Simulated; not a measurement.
# WSeS (model structure) sheet: optical absorption, part 2 of 2

Wanted: the polarisability per area and the absorbance of a WSeS (model structure) sheet. The structure is a model built here, which may or may not match a known phase.

DFT, PBE, plane-wave PAW, default files, scalar-relativistic, independent-particle optical response without local fields.

So far: Set-up; Relaxation.

### Step 3. Ground state and bands

First the ground state: is it a metal or has it a gap?

This step: DFT, PBE, plane-wave PAW, default files, scalar-relativistic, ground state.

Input file input.yaml:

```yaml
crystal:
  lattice:
    - [3.2518854072, -2.8e-09, 0.0]
    - [-1.6259427011, 2.8162153742, 0.0]
    - [0.0, 0.0, 30.276815125]
  atoms:
    - { symbol: W, position: [0.0, 0.0, 0.3139007477] }
    - { symbol: Se, position: [0.3333333333, 0.6666666667, 0.3704825065] }
    - { symbol: S, position: [0.3333333333, 0.6666666667, 0.2631239351] }
  periodic: [true, true, false]
kpoints:
  mp_grid: { grid: [9, 9, 1] }
  band_path:
    path:
      - [0.0, 0.0, 0.0]
      - [0.5, 0.0, 0.0]
      - [0.33333333, 0.33333333, 0.0]
      - [0.0, 0.0, 0.0]
    npoints: 20
scf:
  occupations: { method: fermi_dirac, width: 0.05 }
  n_extra_bands: 7
hamiltonian:
  xc: pbe
  pseudopotentials: { kind: paw }
output:
  forces: true
  stress: true
  populations: true
  write_bands: true
  write_density: true
  write_potential: true
  elf: true
  volumetric_format: npy
```

The run is started by

```bash
dft run input.yaml --threads 4 --pin off --max-ram 8192MiB --backend cpu --events-out ev --progress --plain --runs-dir out
```

Numbers of over 12 decimals in the logs are rounded to 6 here.

What it wrote:

```text
[...]
Crystal: 3 atoms, lattice volume = 277.275 Å³
Basis set: ecut = 420 eV, 5525 PW (Γ), exchange–correlation on 48×48×432 points (8 copies of the dense FFT grid, shifted against one another)
Bands: 25, of which v1, the nominal top of the filled ones, is band 18 counted from 1 (17 counted from 0)
Symmetry: 6 space group operations
[...]
k-points: 12 of 81 (time reversal used)
[...]
SCF iter   1: F=—  HF=-16758.017824 eV  |F-HF|=—  |Δ(HF+E_count)|=         —  Δρ=2.66e-3  dr2=1.07e-1  ethr=1.77e-3  ⟨swp⟩=15.5  Hψ=2565  notcnv=0  defer=1
[...]
SCF iter   9: F=-16758.018209 eV  HF=-16758.018209 eV  |F-HF|=5.95e-9  |Δ(HF+E_count)|=   1.25e-7  Δρ=2.51e-6  dr2=4.34e-8  ethr=2.78e-10  ⟨swp⟩=28.3  Hψ=3350  notcnv=0
SCF 1 converged in 9 iterations: F = -16758.018209 eV  dr2 = 4.34e-8
[...]
NSCF: frozen V_eff on 61 k-points
WARN: The output density's exchange-correlation potential varies sharply where the density is thin. Do not read a vacuum level from v_tot or v_xc, or from such a field of the output density. On a cell that repeats whose density bears no net charge and no dipole along the vacuum's axis use v_es (v_loc + v_h of the components); under efield.dipole_correction with no amplitude use v_es + v_field, which holds any externa [...]
SCF converged after 9 iterations
Free energy (F): -16758.018209 eV
[...]
Internal energy: -16758.018209 eV  (E = F + TS)
E sigma→0 (E₀):  -16758.018209 eV
Fermi energy:    -4.571040 eV
[...]
--- Forces (eV/Å), atoms counted from 1 ---
  atom   1  W     -0.00000000    -0.00000000    -0.00359438
  atom   2  Se     0.00000000     0.00000000    -0.00122539
  atom   3  S      0.00000000    -0.00000000     0.00481124
  max |Σ_I F_I| component: 8.53e-6 eV/Å
--- 2D stress c σ (N/m, compression-positive) ---
        0.028089      -0.000000       0.000000
       -0.000000       0.028089       0.000000
        0.000000       0.000000       0.000000
  P = ½ c Tr σ = 0.0281 N/m
--- Band table (eV; the first three rows and the last of 12) ---
  k-point 0: bands = [... 14 lower, -7.6281, -6.6932, -6.6932, -5.4850, -2.5195, -2.5195, -2.2852, -2.2852, ... 3 higher]
  k-point 1: bands = [... 14 lower, -7.9373, -6.9356, -6.7232, -5.5796, -2.9064, -2.6789, -2.5267, -2.1559, ... 3 higher]
  k-point 2: bands = [... 14 lower, -7.9292, -7.1040, -7.0235, -6.0571, -3.3723, -2.8725, -2.4974, -1.5502, ... 3 higher]
  k-point 11: bands = [... 14 lower, -9.2027, -8.6572, -7.7333, -5.4238, -3.7248, -2.3219, -1.6775, -0.2448, ... 3 higher]
  the weakly bound empty levels are not read free of the cell's end (no_gap_told)
--- Löwdin populations: 3 sites ---
  site symbol       q [e]
     0      W     13.5572
     1     Se     16.0903
     2      S      6.1281
  spilling = 0.006233 (of n_electrons = 36.000000)
```

It took 7.5 s on 4 threads of Arm Neoverse V2, shared host; peak memory 0.66 GiB.

Numbers from this step:

| Item | Value |
| --- | --- |
| free energy | -16758.0182 eV |
| Fermi energy | -4.571 eV |
| gap by band count | 1.699 eV |
| electrons | 36 |
| symmetry operations | 6 |
| gap on the path | 1.699 eV |
| least direct gap on the path | 1.699 eV |

There is a gap, 1.70 eV on the path, so no carriers' term is needed.

The electronic bands at the labelled points (eV, zero at the Fermi level; v1 is the highest filled band, c1 the lowest empty one):

```csv
point,v4,v3,v2,v1,c1,c2,c3,c4
Γ,-3.06,-2.12,-2.12,-0.91,2.05,2.05,2.29,2.29
halfway,-3.44,-2.55,-2.46,-1.64,1.21,1.64,2.21,3.16
M,-4.04,-2.97,-1.88,-1.75,1.76,2.10,2.97,3.69
halfway,-4.18,-3.54,-2.97,-1.21,1.46,2.38,2.78,3.59
K,-4.63,-4.09,-3.16,-0.85,0.85,2.25,2.89,4.33
halfway,-4.12,-2.92,-2.27,-1.55,0.97,1.72,2.04,3.51
Γ,-3.06,-2.12,-2.12,-0.91,2.05,2.05,2.29,2.29
```

Electrostatic potential energy in the ca plane at fractional y = 0.667, with atoms of Se and S within 0.2 Å of it. With pseudopotentials it is smooth inside the atoms' cores, unlike the true potential.

Values in eV, 5 rows by 16 columns, each cell a mean:
```
  0   0   0   0   0  -2  -9 -20  -6  -3  -1   0   0   0   0   0
  0   0   0   0  -1  -7  -9 -14 -10  -8  -1   0   0   0   0   0
  0   0   0   0  -3 -26 -20  -6 -20 -19  -3   0   0   0   0   0
  0   0   0   0  -3 -29 -22  -6 -19 -18  -4   0   0   0   0   0
  0   0   0   0  -1 -14 -12 -10 -15 -14  -2   0   0   0   0   0
```
Atoms in or near the plane, at fractional coordinates: Se at (0.37, 0.33), S at (0.26, 0.33).

Valence density in the ca plane at fractional y = 0.667, with atoms of Se and S within 0.2 Å of it. It is the smooth field of the valence electrons, not physical close to the nuclei.

Ten steps, logarithmic in the rise over the least value, from '0' (0 e/Å³) to '9' (25 e/Å³), each cell a mean:
```
00000000000000000000111232111100000000000000
00000000000000000000111232111100000000000000
00000000000000000011222222122211000000000000
00000000000000000123332111234532100000000000
00000000000000000133233211258963100000000000
00000000000000000233233211259973100000000000
00000000000000000123332211235642100000000000
00000000000000000012222222222221000000000000
```
Atoms in or near the plane, at fractional coordinates: Se at (0.37, 0.33), S at (0.26, 0.33).

### Step 4. Spectrum

The spectrum is a sum over vertical transitions between filled and empty bands at the fixed density, so many empty bands are needed.

This step: DFT, PBE, plane-wave PAW, default files, scalar-relativistic, independent-particle optical response without local fields.

input.yaml, the sections that differ from step 3:

```yaml
kpoints:
  mp_grid: { grid: [9, 9, 1] }
scf:
  occupations: { method: fixed }
output:
  optics:
    e_range: [0, 15]
    de: 0.05
    sigma: 0.1
    nscf_kmesh: { grid: [18, 18, 1] }
    bands: { spectra_wanted_up_to: 15 }
# crystal, hamiltonian: as in step 3
```

What it wrote:

```text
[...]
Crystal: 3 atoms, lattice volume = 277.275 Å³
Basis set: ecut = 420 eV, 5525 PW (Γ)
Bands: 22, of which v1, the nominal top of the filled ones, is band 18 counted from 1 (17 counted from 0)
Symmetry: 6 space group operations
[...]
k-points: 12 of 81 (time reversal used)
[...]
SCF iter   1: F=—  HF=-16758.018053 eV  |F-HF|=—  |Δ(HF+E_count)|=         —  Δρ=2.67e-3  dr2=1.09e-1  ethr=1.77e-3  ⟨swp⟩=7.2  Hψ=1422  notcnv=0  defer=22
[...]
SCF iter  13: F=-16758.018199 eV  HF=-16758.018199 eV  |F-HF|=7.28e-12  |Δ(HF+E_count)|=  4.37e-11  Δρ=1.05e-8  dr2=1.19e-12  ethr=1.00e-12  ⟨swp⟩=2.9  Hψ=553  notcnv=0
SCF 1 converged in 13 iterations: F = -16758.018199 eV  dr2 = 1.19e-12
[...]
output.optics: what the bands over the 69 summed would add to eps1, eps2 and the energy-loss function is held between a lower and an upper bound (7 Lanczos steps). eps1, eps2 and their loss function (loss_summed_bands) are given on every row as the summed bands alone make them. Along an axis, on a row where the two bounds hold the loss function to about 1 % of the greater of itself and 0.5 % of |1/eps|, its cell (loss_completed) is given, with the completed eps1 and eps2 that it is formed of (a cell that is left empty reads nan in the table and null in the record). The two bounds hold it so along every axis on all 301 rows up to 15.000 eV. [rest of the remark cut]
SCF converged after 13 iterations
Free energy (F): -16758.018199 eV
[...]
Internal energy: -16758.018199 eV  (E = F + TS)
E sigma→0 (E₀):  -16758.018199 eV
Fermi energy:    -5.423485 eV
[...]
--- Band table (eV; the first three rows and the last of 12) ---
  k-point 0: bands = [... 14 lower, -7.6278, -6.6929, -6.6929, -5.4846, -2.5192, -2.5192, -2.2849, -2.2849]
  k-point 1: bands = [... 14 lower, -7.9370, -6.9353, -6.7229, -5.5793, -2.9060, -2.6785, -2.5263, -2.1556]
  k-point 2: bands = [... 14 lower, -7.9288, -7.1037, -7.0232, -6.0568, -3.3719, -2.8721, -2.4971, -1.5499]
  k-point 11: bands = [... 14 lower, -9.2024, -8.6569, -7.7330, -5.4235, -3.7244, -2.3216, -1.6772, -0.2445]
```

It took 63 s on 4 threads; peak memory 1.4 GiB.

This step gave:

```
static polarisability along x                         : 7.146 Å
onset (0.5 % absorbance, or the direct gap if higher) : 1.699 eV
strongest absorbance peak                             : 4.020 eV
peak absorbance                                       : 20.63 %
least direct gap on the mesh                          : 1.699 eV
bands summed                                          : 69
spectra valid up to                                   : 21.88 eV
program's estimate of the k-sum error in Im epsilon   : 0.11 %
electrons in the f-sum                                : 22.39
```

The absorbance of the free sheet, E ∥ x or y has structure finer than the step of the table below, so its rows give means over 0.5 eV, whole bins alone (the curve runs from 0 to 15 eV). Peaks (eV: height): 3.05: 20.3, 4.00: 20.6, 5.35: 17.9, 6.40: 18.9, 7.05: 18.1, 8.20: 11.2, 10.90: 14.9.

The absorbance of the free sheet, E ∥ x or y by photon energy; means over each step:

photon energy (eV), absorbance of the free sheet, E ∥ x or y (%) and a bar:
```
      1.0        0.0 
      1.5        0.5 #
      2.0        4.2 #######
      2.5       11.8 ###################
      3.0       17.2 ############################
      3.5       14.8 ########################
      4.0       18.5 ##############################
      4.5       16.5 ###########################
      5.0       13.8 ######################
      5.5       16.6 ###########################
      6.0       15.0 ########################
      6.5       16.3 ###########################
      7.0       14.9 ########################
      7.5        8.6 ##############
      8.0       10.5 #################
      8.5        9.1 ###############
      9.0       10.0 ################
      9.5       11.5 ###################
     10.0       12.2 ####################
     10.5       13.2 #####################
     11.0       13.8 ######################
     11.5       11.7 ###################
     12.0       10.5 #################
     12.5       10.8 ##################
     13.0        9.4 ###############
     13.5        7.8 #############
     14.0        7.9 #############
     14.5        7.3 ############
```

The Im polarisability per area, E ∥ x or y has structure finer than the step of the table below, so its rows give means over 0.5 eV, whole bins alone (the curve runs from 0 to 15 eV). Peaks (eV: height): 2.60: 12.8, 3.05: 13.4, 4.00: 10.3, 5.35: 6.47, 6.40: 5.79.

The Im polarisability per area, E ∥ x or y by photon energy; means over each step:

```csv
photon energy (eV),"Im polarisability per area, E ∥ x or y (Å)"
1.0,0
1.5,0.518
2.0,3.50
2.5,8.59
3.0,11.1
3.5,7.94
4.0,9.04
4.5,6.99
5.0,5.06
5.5,5.76
6.0,4.66
6.5,4.79
7.0,3.99
7.5,1.99
8.0,2.30
8.5,1.87
9.0,1.94
9.5,2.16
10.0,2.20
10.5,2.28
11.0,2.32
11.5,1.82
12.0,1.54
12.5,1.54
13.0,1.27
13.5,0.995
14.0,0.960
14.5,0.862
```

Table of Re polarisability per area, E ∥ x or y by photon energy:

```csv
photon energy (eV),"Re polarisability per area, E ∥ x or y (Å)"
0.0,7.15
0.5,7.32
1.0,7.93
1.5,9.82
2.0,9.88
2.5,15.2
3.0,6.84
3.5,1.40
4.0,1.96
4.5,-0.934
5.0,0.402
5.5,-1.03
6.0,-1.27
6.5,-2.27
7.0,-1.64
7.5,-1.38
8.0,-1.04
8.5,-1.21
9.0,-0.460
9.5,-0.672
10.0,-0.778
10.5,-0.734
11.0,-1.47
11.5,-1.37
12.0,-1.39
12.5,-1.12
13.0,-1.60
13.5,-1.31
14.0,-1.09
14.5,-1.32
15.0,-1.19
```

### Step 5. Static response with local fields

A static field by perturbation theory: the induced potential is included, and the Born charges come with it.

This step: DFT, PBE, plane-wave PAW, default files, scalar-relativistic, static field response by perturbation theory with local fields.

input.yaml: that of step 4 with these lines changed.

```diff
@@ -17,8 +17,2 @@
   pseudopotentials: { kind: paw }
-output:
-  optics:
-    e_range: [0, 15]
-    de: 0.05
-    sigma: 0.1
-    nscf_kmesh: { grid: [18, 18, 1] }
-    bands: { spectra_wanted_up_to: 15 }
+dielectric: {}
```

What it wrote:

```text
[...]
Crystal: 3 atoms, lattice volume = 277.275 Å³
Basis set: ecut = 420 eV, 5525 PW (Γ), exchange–correlation on 48×48×432 points (8 copies of the dense FFT grid, shifted against one another)
Bands: 22, of which v1, the nominal top of the filled ones, is band 18 counted from 1 (17 counted from 0)
Symmetry: 6 space group operations
k-points: 25 of 81 (irreducible under 2 space group operations, time reversal used)
[...]
SCF iter   1: F=—  HF=-16758.017789 eV  |F-HF|=—  |Δ(HF+E_count)|=         —  Δρ=2.66e-3  dr2=1.08e-1  ethr=1.77e-3  ⟨swp⟩=7.3  Hψ=2981  notcnv=0  defer=46
[...]
SCF iter  11: F=-16758.018209 eV  HF=-16758.018209 eV  |F-HF|=8.73e-11  |Δ(HF+E_count)|=  2.11e-10  Δρ=5.71e-8  dr2=3.44e-11  ethr=1.00e-12  ⟨swp⟩=12.4  Hψ=3093  notcnv=0
SCF 1 converged in 11 iterations: F = -16758.018209 eV  dr2 = 3.44e-11
[...]
DFPT response loops at Γ: preconditioner auto → none (the input reference at scf.mixing.eps_inf says where Resta's filter doesn't serve); β = 0.50; Broyden in place of MSR1
── the response to a field inside a basis, on 12×12×1 k-points: an SCF that follows is theirs, and a resumed run solves both again ──
Bands: 19, of which v1, the nominal top of the filled ones, is band 18 counted from 1 (17 counted from 0)
k-points: 42
[...]
Eigensolver: Dense (42 Hₖ)
SCF iter   1: F=—  HF=-16758.008879 eV  |F-HF|=—  |Δ(HF+E_count)|=         —  Δρ=8.85e-5  dr2=4.66e-6  ethr=1.00e-1
[...]
SCF iter   4: F=-16758.008885 eV  HF=-16758.008885 eV  |F-HF|=3.63e-8  |Δ(HF+E_count)|=   9.15e-8  Δρ=2.64e-6  dr2=5.20e-8  ethr=2.30e-9
SCF 1 converged in 4 iterations: F = -16758.008885 eV  dr2 = 5.20e-8
[...]
SCF converged after 11 iterations
Free energy (F): -16758.018209 eV
[...]
Internal energy: -16758.018209 eV  (E = F + TS)
E sigma→0 (E₀):  -16758.018209 eV
Fermi energy:    -5.423651 eV
[...]
--- Band table (eV; the first three rows and the last of 25) ---
  k-point 0: bands = [... 14 lower, -7.6279, -6.6931, -6.6931, -5.4848, -2.5193, -2.5193, -2.2850, -2.2850]
  k-point 1: bands = [... 14 lower, -7.9372, -6.9355, -6.7231, -5.5795, -2.9063, -2.6787, -2.5265, -2.1557]
  k-point 2: bands = [... 14 lower, -7.9290, -7.1039, -7.0233, -6.0569, -3.3721, -2.8723, -2.4973, -1.5501]
  k-point 24: bands = [... 14 lower, -8.8781, -8.1897, -7.1212, -6.0704, -3.3662, -2.5696, -2.2417, -0.7794]
--- Dielectric response (ions clamped): 3 representative field directions + reference, inside a basis on a mesh of 144 k-points (Σ response iterations 21) ---
  ε∞ (high-frequency dielectric tensor):
        3.832250     0.000000     0.000000
        0.000000     3.832250    -0.000000
        0.000000    -0.000000     1.176220
  α∞ (the layer's polarisability for a field applied outside it; Å, Gaussian; ε∞ is over the cell's 30.277 Å):
        6.823888     0.000000     0.000000
        0.000000     6.823888    -0.000000
        0.000000    -0.000000     0.424577
  Born effective charges Z* (e; rows j = field, columns β = displacement):
    site 0:
        -0.84839   -0.00000   -0.00000
        -0.00000   -0.84839    0.00000
        -0.00000    0.00000   -0.05930
    site 1:
         0.69344    0.00000   -0.00000
         0.00000    0.69344   -0.00000
        -0.00000   -0.00000    0.03739
    site 2:
         0.15495    0.00000    0.00000
         0.00000    0.15495    0.00000
         0.00000   -0.00000    0.02192
  Z* charge neutrality: 9.711e-4 e pre-enforcement
  solved inside a basis spanned on kpoints, on 12×12×1 k-points transformed towards the longest dipole: ε∞ is read to err by 1.1e-2, Z* by 1.7e-2 e (field_mesh: kpoints solves on kpoints); Z* is corrected for what the basis lacks
```

Run time: 42 s. Hardware: 4 threads; peak memory 1.2 GiB.

This step gave:

```
static polarisability along x : 6.824 Å
```

Polarisability per area with local fields (Å):

```
6.82 0.00 0.00
0.00 6.82 0.00
0.00 0.00 0.42
```

Diagonal elements. Born, by row:

```csv
atom,Z*xx (e),Z*yy (e),Z*zz (e)
W1,-0.848,-0.848,-0.059
Se2,0.693,0.693,0.037
S3,0.155,0.155,0.022
```

The principal values of the polarisability per area with local fields are 0.42, 6.82 and 6.82 Å.

### Step 6. Results

| Quantity | Value |
| --- | --- |
| gap on the path | 1.70 eV |
| least direct gap on the path | 1.70 eV |
| static polarisability along x | 7.15 Å |
| onset (0.5 % absorbance, or the direct gap if higher) | 1.70 eV |
| strongest absorbance peak | 4.02 eV |
| peak absorbance | 20.6 % |
| static polarisability along x (static response with local fields) | 6.82 Å |

What this shows: At this level (PBE, independent particles) the WSeS sheet has a static in-plane polarisability of 7.15 Å (6.82 Å with local fields) and absorbs 4.4 % of green light at normal incidence. The gap on the path is direct, 1.70 eV. Lines 0.1 eV wide carry a tail of absorption under the direct gap, past the threshold already at 1.61 eV. In the base run the highest peak of the absorbance is 20.6 % of normally incident light, at 4.02 eV (E ∥ x, up to 15 eV). With local fields and the functional's kernel the static response is 6.82 against 7.15 for independent particles (-5 %). In the base spectrum excitons and phonon-assisted transitions are missing, and so are local fields; PBE gaps are as a rule too small, which pulls the onset down and the polarisability up. In the base run ε includes the program's bounded estimate of what the bands above those summed add. Spin-orbit coupling is left out although heavy atoms are present. In the base run the cell is 30.3 Å high, and the in-plane polarisability is (ε − 1) times that height over 4π; a run in another cell uses its own height.

[Logs are printed without paths, hosts, clocks, repeated set-up lines and the standing remarks that a program may print on its own settings, such as how far it seeks lower states.]

[Hosts, paths, dates, database ids (printed as entryN), source tags and the programs' standing remarks are cut or masked in the printed files.]
